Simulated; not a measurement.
# From PBEsol to G0W0: CdBr2 (layers cut from the bulk crystal), part 2 of 2

How far does one-shot GW move the PBEsol gap of CdBr2 (layers cut from the bulk crystal)?

PBEsol, then G0W0 on it, plane waves, PAW. Known limits of the many-body steps: not at the basis limit; coarse mesh for a sheet; no spin-orbit coupling.

So far. Step 3 (The PBEsol band structure): The gap is direct, at Γ.

**4. The quasiparticle correction**

Now the one-shot GW correction: screening in the RPA, then the self-energy of the levels asked for.

This step: G0W0 on PBEsol, plane waves, PAW.

input.yaml

```yaml
crystal:
  lattice:
    - [3.916923109, 0.0, 0.0]
    - [-1.9584615545, 3.392154917, 0.0]
    - [0.0, 0.0, 41.6]
  atoms:
    - { symbol: Br, position: [0.0, 0.0, 0.389218264] }
    - { symbol: Cd, position: [0.3333333333, 0.6666666667, 0.4270368517] }
    - { symbol: Br, position: [0.6666666667, 0.3333333333, 0.4646310689] }
    - { symbol: Br, position: [0.0, 0.0, 0.5353627557] }
    - { symbol: Cd, position: [0.6666666667, 0.3333333333, 0.572966404] }
    - { symbol: Br, position: [0.3333333333, 0.6666666667, 0.610781736] }
  periodic: [true, true, false]
kpoints:
  mp_grid: { grid: [6, 6, 1] }
hamiltonian:
  xc: pbesol
scf:
  occupations: { method: fixed }
  convergence: { dr2_threshold: 1.0e-10 }
gw:
  n_empty_bands: 657
  ecut_chi: 65.0
  qp_bands: [v2, c2]
  qp_kpoints: band_edges
  screening: { model: contour_deformation }
```

Started as:

```sh
$ dft run input.yaml --threads 4 --pin off --max-ram 17510MiB --backend cpu --events-out ev --progress --plain --runs-dir out
```

Numbers of over 12 decimals in the logs are rounded to 6 here.

The log of the run:

```text
[...]
Crystal: 6 atoms, lattice volume = 552.731 Å³
Basis set: ecut = 420 eV, 10939 PW (Γ)
Bands: 41, of which v1, the nominal top of the filled ones, is band 34 counted from 1 (33 counted from 0)
Symmetry: 6 space group operations
[...]
k-points: 7 of 36 (time reversal used)
[...]
SCF iter   1: F=—  HF=-27319.109552 eV  |F-HF|=—  |Δ(HF+E_count)|=         —  Δρ=1.80e-3  dr2=2.01e-2  ethr=1.77e-3  ⟨swp⟩=6.7  Hψ=1342  notcnv=0  defer=35
[...]
SCF iter  11: F=-27319.109248 eV  HF=-27319.109248 eV  |F-HF|=2.22e-10  |Δ(HF+E_count)|=  2.00e-10  Δρ=4.34e-8  dr2=7.64e-12  ethr=1.00e-12  ⟨swp⟩=27.4  Hψ=2277  notcnv=0
SCF 1 converged in 11 iterations: F = -27319.109248 eV  dr2 = 7.64e-12
[...]
G₀W₀ screening: q 1/7
[... further progress lines ...]
SCF converged after 11 iterations
Free energy (F): -27319.109248 eV
[...]
Internal energy: -27319.109248 eV  (E = F + TS)
E sigma→0 (E₀):  -27319.109248 eV
Fermi energy:    -7.080619 eV
[...]
--- Band table (eV; the first three rows and the last of 7) ---
  k-point 0: bands = [... 30 lower, -7.1684, -7.1684, -7.0806, -7.0806, -4.0095, -3.2693, -1.8428 (-1.8428°), -1.8391 (-1.8391°), ... 3 higher]
  k-point 1: bands = [... 30 lower, -7.7882, -7.3555, -7.2345, -7.1072, -3.1530, -2.8421, -0.9976 (-0.9976°), -0.9436 (-0.9436°), ... 3 higher]
  k-point 2: bands = [... 30 lower, -7.7579, -7.3476, -7.3339, -7.1664, -3.1091, -2.8655, -1.1796, -0.8423, ... 3 higher]
  k-point 6: bands = [... 30 lower, -7.8964, -7.6555, -7.6487, -7.4048, -2.6844, -2.6471, -0.0501, 0.1652, ... 3 higher]
  ° read free of the cell's end (the report's vacuum.weakly_bound_levels)
--- G₀W₀: contour deformation, 6 samples at zero and on the imaginary axis and 2 off it, 36 q-points, 657 empty bands' worth ---
  eigenvalues of the whole cell's RPA ε∞ on this k-mesh (on a slab, of 1 + 4πα/V) = 1.2154, 2.0043, 2.0043; static W/v taken at q = 0 is 0.625073
  gw.qp_kpoints: band_edges: 7 of 7 stored k-points solved, in 1 pass; an edge of the gap read off the rows below is read off those points alone
    ik  band        ε_KS         Σx   Σc(E_QP)       V_xc       Z   E_QP_lin       E_QP  E_QP is
     0    33     -7.0806   -21.5953     2.4491   -18.2052  0.7816    -8.0360    -8.0216  root
     0    34     -7.0806   -21.5953     2.4491   -18.2052  0.7816    -8.0360    -8.0216  root
     0    35     -4.0095    -9.5737    -3.0996   -13.6418  0.8243    -3.0322    -3.0411  root
     0    36     -3.2693   -10.2299    -3.1478   -14.4354  0.8176    -2.1992    -2.2116  root
     1    33     -7.2345   -21.1868     2.4666   -17.7512  0.7787    -8.2194    -8.2033  root
     1    34     -7.1072   -21.3277     2.4349   -17.9502  0.7811    -8.0643    -8.0499  root
     1    35     -3.1530   -10.6593    -3.2405   -15.0021  0.8138    -2.0372    -2.0508  root
     1    36     -2.8421   -10.8437    -3.3442   -15.3480  0.8101    -1.6656    -1.6821  root
     2    33     -7.3339   -20.8921     2.5175   -17.3827  0.7787    -8.3429    -8.3257  root
     2    34     -7.1664   -21.3443     2.4640   -17.9231  0.7805    -8.1386    -8.1234  root
     2    35     -3.1091    -9.9792    -3.4330   -14.5494  0.8126    -1.9567    -1.9719  root
     2    36     -2.8655   -10.1036    -3.4890   -14.7559  0.8104    -1.6854    -1.7023  root
     3    33     -7.3736   -21.0777     2.5477   -17.5190  0.7781    -8.4029    -8.3846  root
     3    34     -7.1967   -21.4333     2.4852   -17.9830  0.7803    -8.1772    -8.1617  root
     3    35     -3.4533    -9.3853    -3.3562   -13.8169  0.8169    -2.3652    -2.3780  root
     3    36     -3.2256    -9.7016    -3.3955   -14.2091  0.8145    -2.0994    -2.1136  root
     4    33     -7.4911   -20.6564     2.5168   -17.1383  0.7779    -8.5103    -8.4923  root
     4    34     -7.1848   -21.0202     2.4690   -17.5853  0.7797    -8.1663    -8.1506  root
     4    35     -2.7078   -10.8535    -3.5082   -15.5775  0.8063    -1.4729    -1.4920  root
     4    36     -2.5888   -11.0998    -3.5291   -15.8636  0.8044    -1.3336    -1.3541  root
     5    33     -7.4448   -20.9463     2.5530   -17.3736  0.7771    -8.4833    -8.4644  root
     5    34     -7.3082   -21.0764     2.5189   -17.5684  0.7788    -8.3143    -8.2973  root
     5    35     -2.9366   -10.2035    -3.4544   -14.8221  0.8100    -1.7558    -1.7724  root
     5    36     -2.7801   -10.3853    -3.5011   -15.0786  0.8080    -1.5697    -1.5879  root
     6    33     -7.6487   -20.6397     2.5889   -17.0313  0.7751    -8.6877    -8.6680  root
     6    34     -7.4048   -20.9511     2.5405   -17.4055  0.7776    -8.4279    -8.4099  root
     6    35     -2.6844   -10.3667    -3.5307   -15.0993  0.8070    -1.4637    -1.4825  root
     6    36     -2.6471   -10.5229    -3.5457   -15.2861  0.8059    -1.4101    -1.4297  root
```

Wall time 17 min (4 threads of Arm Neoverse V2, shared host); peak memory 9.8 GiB.

This step gave:

```yaml
bands_summed: 691
plane_waves_in_the_screening_matrix: 709
q_points_in_the_mesh: 36
g0w0_gap_on_the_mesh: 4.980 eV
k_of_the_valence_top: 0, 0, 0
k_of_the_conduction_bottom: 0, 0, 0
starting_gap_on_the_mesh: 3.071 eV
z_at_the_valence_top: 0.7816
z_at_the_conduction_bottom: 0.8243
least_direct_g0w0_gap_on_the_computed_points: 4.980 eV
```

The gap on the mesh goes from 3.07 eV to 4.98 eV, a correction of +1.91 eV. Between the two edge states, bare exchange in place of the xc potential would open the gap by 7.46 eV, and correlation takes back 5.55 eV.

Limits: finite bands, cutoff and mesh; coarse mesh for a sheet; no spin-orbit coupling. v1 is the top filled band, c1 the lowest empty one. Levels before and after the correction, in eV, zero at the valence-band top of each column:

```
           conduction bottom  valence top
Kohn-Sham               3.07         0.00
     G0W0               4.98         0.00
```

```
             level  occupation  energy (eV)
Kohn-Sham  Γ v2-v1           2        0.000
Kohn-Sham     Γ c1           0        3.071
Kohn-Sham     Γ c2           0        3.811
     G0W0  Γ v2-v1           2        0.000
     G0W0     Γ c1           0        4.980
     G0W0     Γ c2           0        5.810
```

How the two edges are built up, in eV (the quasiparticle level is the starting level plus Σx plus Σc less Vxc):

```
 run               edge  start      Σx     Σc     Vxc     Z     QP
G0W0        valence top  -7.08  -21.60   2.45  -18.21  0.78  -8.02
G0W0  conduction bottom  -4.01   -9.57  -3.10  -13.64  0.82  -3.04
```

**5. Spin-orbit coupling**

Spin-orbit coupling can split or shift the edges; a non-collinear run measures by how much.

This step: DFT, PBEsol with spin-orbit coupling, plane waves, PAW.

input.yaml, the sections that differ from step 4:

```yaml
kpoints:
  mp_grid: { grid: [6, 6, 1] }
  band_path:
    path: [[0.0, 0.0, 0.0], [0.5, 0.0, 0.0], [0.3333333333, 0.3333333333, 0.0]]
    npoints: 1
scf:
  occupations: { method: fixed }
  n_extra_bands: 12
magnetization:
  noncollinear: true
  spin_orbit: true
output:
  eigenvalues: true
  forces: true
  stress: true
# crystal, hamiltonian: as in step 4
# gw: removed
```

The log of the run:

```text
[...]
non-collinear run that drives no moment, with spin-orbit: no starting moment large enough to seed its density (crystal.atoms[].spin), no starting occupations that ask for one, no magnetisation constraint and no magnetic field, so the semilocal B_xc is pinned to zero
Crystal: 6 atoms, lattice volume = 552.731 Å³
Basis set: ecut = 420 eV, 10939 PW (Γ), exchange–correlation on 54×54×576 points (8 copies of the dense FFT grid, shifted against one another)
Bands: 80, of which v1, the nominal top of the filled ones, is band 68 counted from 1 (67 counted from 0)
Symmetry: 6 space group operations + 6 with time reversal
[...]
k-points: 7 of 36 (time reversal used)
Projection manifold: j_resolved (fully-relativistic pseudo-atomic orbitals)
[...]
SCF iter   1: F=—  HF=-27326.659818 eV  |F-HF|=—  |Δ(HF+E_count)|=         —  Δρ=1.41e-2  dr2=2.69e0  dr2_m=0.00e0 (ungated)  ethr=3.10e-3  |M|=0.00e0 ∫|m|=0.00e0 μB  |m|>n=0.0e0 m-floor=0.0e0 τ_xc=0.0e0  β_m=0.30  ⟨swp⟩=7.7  Hψ=2396  notcnv=0  defer=56
[...]
spin=Noncollinear: Resta preconditioning applied to the charge; magnetization (m_x, m_y, m_z) channels mix plain (no charge-response kernel on spin).
SCF iter   2: F=—  HF=-27325.969201 eV  |F-HF|=—  |Δ(HF+E_count)|=   6.91e-1  Δρ=7.96e-3  dr2=5.63e-1  dr2_m=0.00e0 (ungated)  ethr=3.10e-3  |M|=0.00e0 ∫|m|=0.00e0 μB  |m|>n=0.0e0 m-floor=0.0e0 τ_xc=0.0e0  β_m=0.42  ⟨swp⟩=3.6  Hψ=1032  notcnv=0  defer=56
[...]
SCF iter   9: F=-27325.800200 eV  HF=-27325.800200 eV  |F-HF|=1.91e-8  |Δ(HF+E_count)|=   1.33e-7  Δρ=1.65e-6  dr2=3.21e-8  dr2_m=0.00e0 (ungated)  ethr=1.47e-10  |M|=0.00e0 ∫|m|=0.00e0 μB  |m|>n=0.0e0 m-floor=0.0e0 τ_xc=0.0e0  ⟨swp⟩=32.4  Hψ=4895  notcnv=0
SCF 1 converged in 9 iterations: F = -27325.800200 eV  dr2 = 3.21e-8
[...]
SCF converged after 9 iterations
Magnetization: |M| = 0.0000 μB,  M = (+0.0000, +0.0000, +0.0000) μB
Absolute magnetization: 0.0000 μB (∫|m|)
  site 0: m = (+0.0000, +0.0000, +0.0000) μB, |m| = 0.0000 μB  (R = 1.14 Å)
  site 1: m = (+0.0000, +0.0000, +0.0000) μB, |m| = 0.0000 μB  (R = 1.13 Å)
  site 2: m = (+0.0000, +0.0000, +0.0000) μB, |m| = 0.0000 μB  (R = 1.13 Å)
  site 3: m = (+0.0000, +0.0000, +0.0000) μB, |m| = 0.0000 μB  (R = 1.13 Å)
  site 4: m = (+0.0000, +0.0000, +0.0000) μB, |m| = 0.0000 μB  (R = 1.13 Å)
  site 5: m = (+0.0000, +0.0000, +0.0000) μB, |m| = 0.0000 μB  (R = 1.14 Å)
Free energy (F): -27325.800200 eV
[...]
Internal energy: -27325.800200 eV  (E = F + TS)
E sigma→0 (E₀):  -27325.800200 eV
Fermi energy:    -6.914714 eV
[...]
--- Forces (eV/Å), atoms counted from 1 ---
  atom   1  Br    -0.00000000    -0.00000000    -0.05143363
  atom   2  Cd     0.00000000     0.00000000    -0.05258693
  atom   3  Br     0.00000000     0.00000000    -0.02627732
  atom   4  Br     0.00000000     0.00000000     0.02637890
  atom   5  Cd    -0.00000000     0.00000000     0.05265074
  atom   6  Br    -0.00000000    -0.00000000     0.05126118
  max |Σ_I F_I| component: 7.07e-6 eV/Å
--- 2D stress c σ (N/m, compression-positive) ---
        1.517245       0.000000       0.000000
        0.000000       1.517245       0.000000
        0.000000       0.000000       0.000000
  P = ½ c Tr σ = 1.5172 N/m
--- Band table (eV; the first three rows and the last of 7) ---
  k-point 0: bands = [... 64 lower, -7.0036, -7.0036, -6.9147, -6.9147, -4.0012, -4.0012, -3.2602, -3.2602, ... 8 higher]
  k-point 1: bands = [... 64 lower, -7.2001, -7.1963, -7.0554, -7.0551, -3.1466, -3.1438, -2.8373, -2.8335, ... 8 higher]
  k-point 2: bands = [... 64 lower, -7.2988, -7.2615, -7.0881, -7.0790, -3.1079, -3.0976, -2.8663, -2.8534, ... 8 higher]
  k-point 6: bands = [... 64 lower, -7.5983, -7.5863, -7.4058, -7.3740, -2.6828, -2.6815, -2.6439, -2.6387, ... 8 higher]
  ° read free of the cell's end (the report's vacuum.weakly_bound_levels)
```

Run time: 39 s. Hardware: 4 threads; peak memory 2.9 GiB; 2.6 min of CPU time.

This step gave:

```
gap                             : 2.913 eV
valence top at                  : Γ
conduction bottom at            : Γ
least direct gap                : 2.913 eV
cell height                     : 41.6 Å
thickness between outer atoms   : 9.217 Å
ionisation potential (top face) : 6.913 eV
electron affinity (top face)    : 3.999 eV
```

The gap stands −0.16 eV against PBEsol.

With spin-orbit coupling the PBEsol gap goes from 3.071 eV to 2.913 eV, a change of −0.158 eV, read at the same corners and edge points and on the mesh. Added to the G0W0 gap, 4.980 eV, it gives 4.823 eV.

**6. Outcome**

```yaml
pbesol_gap: 3.07 eV, direct
g0w0_gap_on_the_mesh: 4.98 eV, from k = Γ to k = Γ
with_the_spin_orbit_change: 4.82 eV
gw_settings: 6×6×1 mesh, 657 empty bands, screening to 65 eV
known_limits: not at the basis limit; coarse mesh for a sheet
```

G0W0 changes the gap by +1.91 eV, from 3.07 eV to 4.98 eV on the mesh: the valence edge shifts by −0.94 eV and the conduction edge by +0.97 eV on the run's own scale; in a sheet such absolute shifts are far from their band limit. Z is 0.78 and 0.82 at the edges, as usual for well-defined quasiparticles. The GW step took 17 min, about 89 times the 11 s of the PBEsol step. The run is at finite bands, cutoff and mesh; with a second rung (305 bands and 36 eV gave 5.00 eV, 691 bands and 65 eV 4.98 eV), a line in one over the bands estimates the limit at 4.96 eV on this mesh. The mesh in the plane is coarse for a sheet; gap and any exciton binding can still move on denser ones.

[Paths, hosts, dates, memory and timing lines, banners, echoed tables and standing remarks are left out of the program output.]

[Logs are printed without paths, hosts, clocks, repeated set-up lines and the standing remarks that a program may print on its own settings, such as how far it seeks lower states.]

[Runs of the session that timed out or met a known fault of the program may be left out.]

[Cells called generated may have been cut or substituted from an entry of the Crystallography Open Database or the Materials Project.]

[Hosts, paths, dates, database ids (printed as entryN), source tags and the programs' standing remarks are cut or masked in the printed files.]
